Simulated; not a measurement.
# Screened interactions in Li2CrCl4 (C2/m), part 2 of 3

Wanted: the parameters of a Hubbard-Kanamori model for Li2CrCl4 (C2/m).

Non-magnetic LDA, then constrained RPA, plane waves, PAW.

So far. Step 3 (Constrained RPA: Cr t2g, bands v2 to c1, 2×2×4 mesh …): On the Cr t2g shell, screening brings the on-site interaction from 17.1 eV down to U = 2.43 eV.

## Step 4: Constrained RPA: Cr d, bands v2 to c3, 2×2×4 mesh, medium accuracy

Level of this step: constrained RPA on LDA, plane waves, PAW.

input.yaml

```yaml
crystal:
  lattice:
    - [2.60967489, 5.077206, 2.68400649]
    - [2.60967489, -5.077206, 2.68400649]
    - [2.45785546, 0.0, -2.89516586]
  atoms:
    - { symbol: Li, position: [0.0, 0.5, 0.5] }
    - { symbol: Li, position: [0.5, 0.0, 0.5] }
    - { symbol: Cr, position: [0.0, 0.0, 0.0] }
    - { symbol: Cl, position: [0.241772, 0.241772, 0.464263] }
    - { symbol: Cl, position: [0.236769, 0.763231, 0.0] }
    - { symbol: Cl, position: [0.758228, 0.758228, 0.535737] }
    - { symbol: Cl, position: [0.763231, 0.236769, 0.0] }
kpoints:
  mp_grid: { grid: [4, 4, 6] }
hamiltonian:
  xc: lda
scf:
  occupations: { method: gaussian, width: 0.08 }
  n_extra_bands: 19
  max_iter: 150
  lower_state_search: "off"
output:
  crpa:
    kmesh: [2, 2, 4]
    target_bands: [v2, c3]
    projections: [{ species: Cr, l: d, shell: 3 }]
  local_orbitals:
    kmesh: [4, 4, 8]
    orbitals: [{ species: Cr, l: d, shell: 3 }]
    window: { bands: [v2, c3] }
    seedname: lo
```

On the command line:

```sh
dft run input.yaml --threads 4 --pin off --max-ram 9216MiB --backend cpu --events-out ev --progress --plain --runs-dir out
```

Numbers of over 12 decimals in the logs are rounded to 6 here.

What it wrote:

```text
[...]
Crystal: 7 atoms, lattice volume = 143.709 Å³
Basis set: ecut = 420 eV, 2801 PW (Γ)
Bands: 43, of which v1, the nominal top of the filled ones, is band 24 counted from 1 (23 counted from 0)
Symmetry: 4 space group operations
[...]
k-points: 34 of 96
[...]
SCF iter   1: F=—  HF=-7910.021832 eV  |F-HF|=—  |Δ(HF+E_count)|=         —  Δρ=1.02e-2  dr2=8.84e-2  ethr=1.77e-3  ⟨swp⟩=5.5  Hψ=6266  notcnv=0  defer=225
[...]
SCF iter  15: F=-7909.990032 eV  HF=-7909.990032 eV  |F-HF|=4.79e-8  |Δ(HF+E_count)|=   3.77e-8  Δρ=1.06e-5  dr2=7.10e-8  ethr=2.08e-10  ⟨swp⟩=8.1  Hψ=6217  notcnv=0
SCF 1 converged in 15 iterations: F = -7909.990032 eV  dr2 = 7.10e-8
[...]
cRPA screening: q 1/16
cRPA screening: q 2/16
cRPA screening: q 4/16 (q-point 3)
cRPA screening: q 5/16
cRPA screening: q 7/16 (q-point 6)
cRPA screening: q 11/16 (q-point 7)
cRPA screening: q 13/16
cRPA screening: q 14/16
cRPA screening: q 16/16 (q-point 15)
SCF converged after 15 iterations
Free energy (F): -7909.990032 eV
[...]
Internal energy: -7909.920846 eV  (E = F + TS)
E sigma→0 (E₀):  -7909.955439 eV
Entropy (-TS):   -0.069186 eV (-9.884 meV/atom)
Fermi energy:    4.851404 eV
[...]
--- Band table (eV; the first three rows and the last of 34) ---
  k-point 0: bands = [... 20 lower, 1.4119, 1.5518, 4.3647, 4.8367, 4.8968, 5.1464, 6.2315, 7.3303, ... 15 higher]
  k-point 1: bands = [... 20 lower, 1.2910, 1.4718, 4.5997, 4.8326, 4.8651, 5.1109, 6.1428, 7.9070, ... 15 higher]
  k-point 2: bands = [... 20 lower, 0.8751, 1.3006, 4.7756, 4.8393, 4.8739, 5.2793, 5.9683, 8.9407, ... 15 higher]
  k-point 33: bands = [... 20 lower, 0.8970, 1.3831, 4.6098, 4.6664, 4.9061, 5.4567, 6.2720, 8.1440, ... 15 higher]
[...]
χ-basis size per q: N_G = 510..530
[...]
Site 2, 3D, 5 of 5 d orbitals (Wannier functions 1, 2, 3, 4, 5; wannier90's mr 1, 2, 3, 4, 5):
      screened: U = 4.5677 eV, U' = 3.6548 eV, J = 0.4452 eV
      screened d-shell averages: U_bar = F0 = 3.8374 eV, J_bar = 0.6277 eV
      screened, to within: U = 1.6e-2 eV, U' = 1.6e-2 eV, J = 6.3e-4 eV
      screened d-shell averages, to within: U_bar = 1.5e-2 eV, J_bar = 8.8e-4 eV
      bare: V = 17.2236 eV, V' = 16.0274 eV, J = 0.5624 eV
      bare d-shell averages: V_bar = F0 = 16.2666 eV, J_bar = 0.8017 eV
[...]
```

Run time: 92 s. Hardware: 4 threads of Arm Neoverse V2, shared host; peak memory 0.7 GiB; 5.8 min of CPU time.

Numbers from this step:

```yaml
u: 4.568 eV
u_prime_inter_orbital: 3.655 eV
j: 0.4452 eV
bare_v: 17.22 eV
bare_j: 0.5624 eV
stated_bound_on_u: 0.01582 eV
u_over_bare_v: 0.2652
electrons_in_the_window: 4.000
head_of_the_constrained_inverse_dielectric_matrix: 0.3096
least_eigenvalue_of_the_projection_s_overlap: 0.6981
target_functions: 5
bands_in_the_sums: 54
r_m_s_miss_of_the_model_bands: 2.35e-4 eV
width_of_the_target_bands: 1.907 eV
weight_of_the_projected_orbitals_in_the_window: 0.8497
```

On the Cr d shell, screening brings the on-site interaction from 17.2 eV down to U = 4.57 eV.

Kanamori averages over each shell's functions. Crpa shells, by row:

```tsv
site	element	shell	orbitals	U (eV)	U' (eV)	J (eV)	bare V (eV)	bare V' (eV)	bare J (eV)	bound on U (eV)
3	Cr	3D	5	4.568	3.655	0.4452	17.22	16.03	0.5624	0.01582
```

Density-density elements U_iijj, eV. U matrix, by row:

```tsv
orbital	Cr3 dz2	Cr3 dxz	Cr3 dyz	Cr3 dx2-y2	Cr3 dxy
Cr3 dz2	4.494	3.874	3.862	3.293	3.463
Cr3 dxz	3.874	4.782	3.754	3.525	3.73
Cr3 dyz	3.862	3.754	4.747	3.522	3.722
Cr3 dx2-y2	3.293	3.525	3.522	4.165	3.805
Cr3 dxy	3.463	3.73	3.722	3.805	4.651
```

Exchange elements U_ijji, eV. J matrix, by row:

```tsv
orbital	Cr3 dz2	Cr3 dxz	Cr3 dyz	Cr3 dx2-y2	Cr3 dxy
Cr3 dz2	-	0.386	0.382	0.476	0.512
Cr3 dxz	0.386	-	0.499	0.46	0.499
Cr3 dyz	0.382	0.499	-	0.456	0.495
Cr3 dx2-y2	0.476	0.46	0.456	-	0.286
Cr3 dxy	0.512	0.499	0.495	0.286	-
```

Projected local orbitals of the target window. The electronic bands at the labelled points (eV, zero at the Fermi level; # counts the bands kept):

```tsv
point	#1	#2	#3	#4	#5
Γ	-0.49	-0.01	0.05	0.29	1.38
halfway	-0.48	0.02	0.08	0.27	1.16
Y	-0.46	0.03	0.15	0.22	0.97
halfway	-0.12	-0.10	-0.01	0.32	1.19
M	-0.24	-0.18	0.05	0.61	1.42
halfway	-0.15	-0.08	0.05	0.58	1.23
A	-0.11	0.04	0.05	0.55	1.07
halfway	-0.11	-0.04	0.01	0.32	1.20
Γ	-0.49	-0.01	0.05	0.29	1.38
jump to L2	-0.16	-0.09	0.05	0.51	1.23
halfway	-0.10	-0.07	-0.01	0.27	1.29
Γ	-0.49	-0.01	0.05	0.29	1.38
halfway	-0.46	0.00	0.05	0.30	1.31
V2	-0.43	0.01	0.05	0.31	1.26
```

The same for Kohn-Sham, solved directly:

```tsv
point	#1	#2	#3	#4	#5
Γ	-0.49	-0.01	0.05	0.29	1.38
Y	-0.46	0.03	0.15	0.22	0.97
M	-0.24	-0.18	0.05	0.61	1.42
A	-0.11	0.04	0.05	0.55	1.07
Γ	-0.49	-0.01	0.05	0.29	1.38
L2	-0.16	-0.09	0.05	0.51	1.23
Γ	-0.49	-0.01	0.05	0.29	1.38
V2	-0.43	0.01	0.05	0.31	1.26
```

The first set of electronic bands as a text plot (rows in eV; labels by their first letter):

```
    1.4 |*               *****             ****        ******
    1.3 | **            *     *           *       *****      ***
    1.2 |   *         **       *        **     ***              *
    1.1 |            *          **    **
    1.1 |    **     *             ****
    1.0 |      *****
    0.9 |
    0.8 |
    0.7 |
    0.7 |
    0.6 |                 **********
    0.5 |               **          **         *
    0.4 |              *              *         *
    0.3 |             *                **        ***           **
    0.3 |*******     *                   ******     ***********
    0.2 |       *****
    0.1 |    ********
    0.0 |*********** ** **************************   ************
    0.0 |*          ** *       ***    **********************
   -0.1 |             ****    ********  *      ***  *
   -0.2 |            *  *******          *           *
   -0.3 |           *                     *           *
   -0.4 |          *                       **          *
   -0.4 |**********                          **         *********
         Γ      Y          M       A         Γ|L          Γ     V
```

Onsite levels, by row:

```tsv
orbital	level less Fermi level (eV)
Cr3 dz2	0.3136
Cr3 dxz	-0.0911
Cr3 dyz	-0.0506
Cr3 dx2-y2	1.198
Cr3 dxy	-0.0301
```

Largest distinct elements between sites. Hoppings, by row:

```tsv
from	to	cell	distance (Å)	t (eV)
Cr3 dxz	Cr3 dxz	0 0 1	3.798	-0.1263
Cr3 dz2	Cr3 dxz	0 0 1	3.798	-0.0962
Cr3 dz2	Cr3 dz2	0 0 1	3.798	-0.0636
Cr3 dxz	Cr3 dx2-y2	0 0 1	3.798	-0.0606
Cr3 dyz	Cr3 dyz	0 0 1	3.798	0.0508
Cr3 dx2-y2	Cr3 dx2-y2	-1 0 -1	7.177	0.0501
Cr3 dxy	Cr3 dxy	0 0 -1	3.798	0.031
Cr3 dx2-y2	Cr3 dz2	0 0 -2	7.596	-0.0254
Cr3 dxy	Cr3 dxy	0 -1 -1	7.177	-0.0226
Cr3 dz2	Cr3 dx2-y2	1 0 -1	7.545	0.0207
Cr3 dx2-y2	Cr3 dz2	1 1 0	7.487	-0.0177
Cr3 dxz	Cr3 dx2-y2	1 1 1	8.066	0.016
```

## Step 5: Constrained RPA: Cr t2g + anion p, bands v14 to c1, 2×2×4 mesh, medium accuracy

input.yaml, the sections that differ from step 4:

```yaml
output:
  crpa:
    kmesh: [2, 2, 4]
    target_bands: [v14, c1]
    projections:
      - { species: Cr, l: d, shell: 3, orbitals: [dxz, dyz, dxy] }
      - { species: Cl, l: p, shell: 3 }
  local_orbitals:
    kmesh: [4, 4, 8]
    orbitals:
      - { species: Cr, l: d, shell: 3, orbitals: [dxz, dyz, dxy] }
      - { species: Cl, l: p, shell: 3 }
    window: { bands: [v14, c1] }
    seedname: lo
# crystal, kpoints, hamiltonian, scf: as in step 4
```

What it wrote:

```text
[...]
Crystal: 7 atoms, lattice volume = 143.709 Å³
Basis set: ecut = 420 eV, 2801 PW (Γ)
Bands: 43, of which v1, the nominal top of the filled ones, is band 24 counted from 1 (23 counted from 0)
Symmetry: 4 space group operations
[...]
k-points: 34 of 96
[...]
SCF iter   1: F=—  HF=-7910.021832 eV  |F-HF|=—  |Δ(HF+E_count)|=         —  Δρ=1.02e-2  dr2=8.84e-2  ethr=1.77e-3  ⟨swp⟩=5.5  Hψ=6266  notcnv=0  defer=225
[...]
SCF iter  15: F=-7909.990032 eV  HF=-7909.990032 eV  |F-HF|=4.79e-8  |Δ(HF+E_count)|=   3.77e-8  Δρ=1.06e-5  dr2=7.10e-8  ethr=2.08e-10  ⟨swp⟩=8.1  Hψ=6217  notcnv=0
SCF 1 converged in 15 iterations: F = -7909.990032 eV  dr2 = 7.10e-8
[...]
cRPA screening: q 1/16
cRPA screening: q 2/16
cRPA screening: q 4/16 (q-point 3)
cRPA screening: q 5/16
cRPA screening: q 7/16 (q-point 6)
cRPA screening: q 11/16 (q-point 7)
cRPA screening: q 13/16
cRPA screening: q 14/16
cRPA screening: q 16/16 (q-point 15)
SCF converged after 15 iterations
Free energy (F): -7909.990032 eV
[...]
Internal energy: -7909.920846 eV  (E = F + TS)
E sigma→0 (E₀):  -7909.955439 eV
Entropy (-TS):   -0.069186 eV (-9.884 meV/atom)
Fermi energy:    4.851404 eV
[...]
--- Band table (eV; the first three rows and the last of 34) ---
  k-point 0: bands = [... 20 lower, 1.4119, 1.5518, 4.3647, 4.8367, 4.8968, 5.1464, 6.2315, 7.3303, ... 15 higher]
  k-point 1: bands = [... 20 lower, 1.2910, 1.4718, 4.5997, 4.8326, 4.8651, 5.1109, 6.1428, 7.9070, ... 15 higher]
  k-point 2: bands = [... 20 lower, 0.8751, 1.3006, 4.7756, 4.8393, 4.8739, 5.2793, 5.9683, 8.9407, ... 15 higher]
  k-point 33: bands = [... 20 lower, 0.8970, 1.3831, 4.6098, 4.6664, 4.9061, 5.4567, 6.2720, 8.1440, ... 15 higher]
[...]
χ-basis size per q: N_G = 510..530
[...]
Each shell's averages of U are screened by what lies outside the whole window alone: parameters of one model of all the shells.
    Site 2, 3D, 3 of 5 d orbitals (Wannier functions 1, 2, 3; wannier90's mr 2, 3, 5):
      screened: U = 2.6477 eV, U' = 1.6816 eV, J = 0.4211 eV
      screened, to within: U = 2.1e-3 eV, U' = 2.0e-3 eV, J = 5.1e-4 eV
      bare: V = 18.1969 eV, V' = 16.8589 eV, J = 0.6535 eV
    Site 3, 3P, 3 of 3 p orbitals (Wannier functions 4, 5, 6; wannier90's mr 1, 2, 3):
      screened: U = 4.2467 eV, U' = 3.2395 eV, J = 0.4528 eV
      screened, to within: U = 3.7e-3 eV, U' = 3.7e-3 eV, J = 5.3e-4 eV
      bare: V = 13.3308 eV, V' = 11.7976 eV, J = 0.6807 eV
    Site 4, 3P, 3 of 3 p orbitals (Wannier functions 7, 8, 9; wannier90's mr 1, 2, 3):
      screened: U = 4.7152 eV, U' = 3.6911 eV, J = 0.4696 eV
      screened, to within: U = 4.3e-3 eV, U' = 4.3e-3 eV, J = 5.5e-4 eV
      bare: V = 13.4549 eV, V' = 11.9310 eV, J = 0.6959 eV
    Site 5, 3P, 3 of 3 p orbitals (Wannier functions 10, 11, 12; wannier90's mr 1, 2, 3):
      screened: U = 4.2467 eV, U' = 3.2395 eV, J = 0.4528 eV
      screened, to within: U = 3.7e-3 eV, U' = 3.7e-3 eV, J = 5.3e-4 eV
      bare: V = 13.3308 eV, V' = 11.7976 eV, J = 0.6807 eV
    Site 6, 3P, 3 of 3 p orbitals (Wannier functions 13, 14, 15; wannier90's mr 1, 2, 3):
      screened: U = 4.7152 eV, U' = 3.6911 eV, J = 0.4696 eV
      screened, to within: U = 4.3e-3 eV, U' = 4.3e-3 eV, J = 5.5e-4 eV
      bare: V = 13.4549 eV, V' = 11.9310 eV, J = 0.6959 eV
[...]
```

Elapsed: 5.8 min, on 4 threads; peak memory 0.92 GiB; 22 min of CPU time.

This step gave:

```yaml
u: 2.648 eV
u_prime_inter_orbital: 1.682 eV
j: 0.4211 eV
bare_v: 18.20 eV
bare_j: 0.6535 eV
stated_bound_on_u: 0.002014 eV
u_over_bare_v: 0.1455
electrons_in_the_window: 28.00
head_of_the_constrained_inverse_dielectric_matrix: 0.1164
least_eigenvalue_of_the_projection_s_overlap: 0.6731
target_functions: 15
bands_in_the_sums: 50
r_m_s_miss_of_the_model_bands: 3.38e-4 eV
width_of_the_target_bands: 6.482 eV
weight_of_the_projected_orbitals_in_the_window: 0.9646
```

On the Cr t2g shell, screening brings the on-site interaction from 18.2 eV down to U = 2.65 eV.

Kanamori averages over each shell's functions. Crpa shells, by row:

```tsv
site	element	shell	orbitals	U (eV)	U' (eV)	J (eV)	bare V (eV)	bare V' (eV)	bare J (eV)	bound on U (eV)
3	Cr	3D	3	2.648	1.682	0.4211	18.2	16.86	0.6535	0.002014
4	Cl	3P	3	4.247	3.24	0.4528	13.33	11.8	0.6807	0.003692
5	Cl	3P	3	4.715	3.691	0.4696	13.45	11.93	0.6959	0.004222
6	Cl	3P	3	4.247	3.24	0.4528	13.33	11.8	0.6807	0.003692
7	Cl	3P	3	4.715	3.691	0.4696	13.45	11.93	0.6959	0.004222
```

Projected local orbitals of the target window. The electronic bands at the labelled points (eV, zero at the Fermi level; # counts the bands kept):

```tsv
point	#11	#12	#13	#14	#15
Γ	-3.44	-3.30	-0.49	-0.01	0.05
halfway	-3.59	-3.43	-0.48	0.02	0.08
Y	-3.68	-3.63	-0.46	0.03	0.15
halfway	-3.84	-3.71	-0.12	-0.10	-0.01
M	-3.95	-3.47	-0.24	-0.18	0.05
halfway	-3.99	-3.69	-0.15	-0.08	0.05
A	-4.23	-3.64	-0.11	0.04	0.05
halfway	-3.74	-3.46	-0.11	-0.04	0.01
Γ	-3.44	-3.30	-0.49	-0.01	0.05
jump to L2	-3.94	-3.94	-0.16	-0.09	0.05
halfway	-3.66	-3.64	-0.10	-0.07	-0.01
Γ	-3.44	-3.30	-0.49	-0.01	0.05
halfway	-3.48	-3.40	-0.46	0.00	0.05
V2	-3.52	-3.47	-0.43	0.01	0.05
```

The same for Kohn-Sham, solved directly:

```tsv
point	#11	#12	#13	#14	#15
Γ	-3.44	-3.30	-0.49	-0.01	0.05
Y	-3.68	-3.63	-0.46	0.03	0.15
M	-3.95	-3.47	-0.24	-0.18	0.05
A	-4.23	-3.64	-0.11	0.04	0.05
Γ	-3.44	-3.30	-0.49	-0.01	0.05
L2	-3.94	-3.94	-0.16	-0.09	0.05
Γ	-3.44	-3.30	-0.49	-0.01	0.05
V2	-3.52	-3.47	-0.43	0.01	0.05
```

[end of part 2 of 3]

[Paths, hosts, dates, memory and timing lines, banners, echoed tables and standing remarks are left out of the program output.]

[Logs are printed without paths, hosts, clocks, repeated set-up lines and the standing remarks that a program may print on its own settings, such as how far it seeks lower states.]

[Runs of the session that timed out or met a known fault of the program may be left out.]

[Hosts, paths, dates, database ids (printed as entryN), source tags and the programs' standing remarks are cut or masked in the printed files.]
